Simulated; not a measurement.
## The valence band of SBr as photoemission sees it

Aim: the valence spectrum of SBr from He I to hard X-rays, and which orbitals make each feature.

Method: DFT, LDA, plane-wave PAW, default files, scalar-relativistic, in the first sound run; inputs show where later runs differ.

## Step 1: Set-up

It takes space group Aea2 (No. 41, orthorhombic). The conventional cell has a = 13.490 Å, b = 6.788 Å, c = 5.245 Å, α = 90.00°, β = 90.00°, γ = 90.00°. Nearest to Br lie 1 S at 2.24 Å. Nearest to S lie 1 S at 1.95 Å and 1 Br at 2.24 Å. Farther neighbours and most contacts between anions are not listed.

Coordinates:

```cif
data_structure
_symmetry_space_group_name_H-M 'Aea2'
_symmetry_Int_Tables_number 41
_cell_length_a 13.4900
_cell_length_b 6.7880
_cell_length_c 5.2450
_cell_angle_alpha 90.000
_cell_angle_beta 90.000
_cell_angle_gamma 90.000
_cell_volume 480.29
loop_
_atom_site_label
_atom_site_type_symbol
_atom_site_symmetry_multiplicity
_atom_site_Wyckoff_symbol
_atom_site_fract_x
_atom_site_fract_y
_atom_site_fract_z
_atom_site_occupancy
Br1 Br 8 b 0.66186 0.94333 0.50000 1
S1 S 8 b 0.54680 0.89080 0.79950 1
```

## Step 2: The base run

First the ground state, then the DOS by atom and shell, which the cross sections turn into spectra. The DOS is taken on a denser mesh than the density.

File input.yaml:

```yaml
crystal:
  lattice:
    - [13.49, 0.0, 0.0]
    - [0.0, 3.394, 2.6225]
    - [0.0, -3.394, 2.6225]
  atoms:
    - { symbol: Br, position: [0.66186, 0.44333, 0.55667] }
    - { symbol: Br, position: [0.33814, 0.55667, 0.44333] }
    - { symbol: Br, position: [0.83814, 0.94333, 0.05667] }
    - { symbol: Br, position: [0.16186, 0.05667, 0.94333] }
    - { symbol: S, position: [0.5468, 0.6903, 0.9087] }
    - { symbol: S, position: [0.4532, 0.9087, 0.6903] }
    - { symbol: S, position: [0.9532, 0.1903, 0.4087] }
    - { symbol: S, position: [0.0468, 0.4087, 0.1903] }
kpoints:
  mp_grid: { grid: [2, 6, 6] }
  band_path:
    path:
      - [[0.0, 0.0, 0.0], [0.0, 0.5, -0.5], [0.0, 0.600739, -0.399261]]
      - [[0.0, 0.399261, 0.399261], [0.0, 0.0, 0.0], [0.5, 0.0, 0.0], [0.5, 0.399261, 0.399261]]
      - [[0.5, 0.600739, -0.399261], [0.5, 0.5, -0.5], [0.0, 0.5, -0.5]]
      - [[0.0, 0.0, 0.0], [0.0, 0.5, 0.0], [0.5, 0.5, 0.0]]
    npoints: 10
scf:
  occupations: { method: fermi_dirac, width: 0.02 }
  n_extra_bands: 20
hamiltonian:
  xc: lda
  pseudopotentials: { kind: paw }
output:
  forces: true
  stress: true
  dos:
    projected: true
    de: 0.05
    e_range: [-36, 12]
    nscf_kmesh: { grid: [4, 10, 10] }
  fatbands: true
```

The run is started by

```
dft run input.yaml --threads 2 --pin off --max-ram 4096MiB --backend cpu --events-out ev --progress --plain --runs-dir out
```

Then come: with r²SCAN; A coarser DOS mesh; another try; other settings. Settings of the main run: cutoff 420 eV, 2×6×6 k-mesh, Fermi-Dirac occupations, smearing width 0.02 eV, photon energies (21.2, 40.8, 900, 1486.7, 5414.7) eV, gaussian fwhm 0.45 eV, lorentzian fwhm at zero 0.2 eV, lorentzian slope 0.03 eV per eV, sample temperature 20 K, light unpolarised, analyser angle 90 deg from the beam (unpolarised) or the polarisation (linear), emission gaussian fwhm 0.2 eV, DOS k mesh 4×10×10, DOS method tetrahedron, paw.

What does the calculation give for the results at each level?

SBr is an insulator or semiconductor at the base level (gap 2.06 eV), and its valence spectrum changes with photon energy as the shells' cross sections do. At 1486.7 eV the valence spectrum has its highest listed peaks within 13 eV at 0.4 eV (Br 4p), 2.2 eV (Br 4p), 4.3 eV (Br 4p), 5.5 eV (Br 4p) and 9.9 eV (S 3s). The shell named is the one with most of the intensity, cross sections included, not always the one with most states there.

```
least gap on the mesh and the path                           : 2.06 eV
strongest listed peak within 13 eV of the zero, at 1486.7 eV : 2.2 eV binding, mostly Br 4p
LDA (1.8 min on 2 threads)                                   : gap 2.06 eV, highest Al Kα peak within 13 eV at 2.2 eV (Br 4p)
r²SCAN (3.1 min on 2 threads)                                : gap 2.44 eV, highest Al Kα peak within 13 eV at 1.3 eV (Br 4p)
coarse-dos (14 s on 2 threads)                               : gap 2.06 eV on a coarse mesh, an upper bound, highest Al Kα peak within 13 eV at 2.2 eV (Br 4p)
other settings (2.2 min on 2 threads)                        : gap 2.05 eV, highest Al Kα peak within 13 eV at 2.2 eV (Br 4p)
```

In the main run, from 1486.7 eV towards hard X-rays the Br 4s share grows by 18 points, as its cross section falls more slowly with photon energy than those of the shells it gains on. With r²SCAN, the gap on the path moves from 2.06 to 2.44 eV. With coarser mesh for the DOS, the gap stays within 0.02 eV. At 40.8 eV the area is led by Br 4p (52 %), at 5414.7 eV by Br 4s (44 %), since cross sections fall faster with photon energy for shells of higher angular momentum. Kohn–Sham levels aren't quasiparticle energies, so peak positions are approximate. Each run has its own recipe for the spectra (widths, photon energies, in some runs the light), so peak heights and places can differ between runs for that reason too. Semilocal Kohn–Sham gaps are too small as a rule. Runs of this task that aren't shown: a run on the same cell and settings as one shown.

Measured cost of this study's runs, whether or not they are used above (SBr, 8 atoms, k-mesh 2×6×6), all on 2 threads of Arm Neoverse V2, shared host:

| run | level | cutoff | dense mesh | wall time |
| --- | --- | --- | --- | --- |
| SCF, bands and DOS | LDA | 420 eV | 4×10×10 | 1.8 min |
| SCF, bands and DOS | r2SCAN | 500 eV | 4×10×10 | 3.1 min |
| SCF and DOS | LDA | 420 eV | 1×4×4 | 14 s |
| SCF and DOS (altered settings) | LDA | 420 eV | 4×10×10 | 53 s |
| SCF and DOS (altered settings) | LDA+D4 | 734.7 eV | 4×10×10 | 2.2 min |

[Logs are printed without paths, hosts, clocks, repeated set-up lines and the standing remarks that a program may print on its own settings, such as how far it seeks lower states.]

[Hosts, paths, dates, database ids (printed as entryN), source tags and the programs' standing remarks are cut or masked in the printed files.]

[Maps of the electrostatic potential energy from the program leave out the sawtooth potential of an applied field or a dipole correction, so their vacuum need not be flat; work functions include it.]

[Peak lists hold at most the 14 tallest peaks of each spectrum; further lines can be left out.]
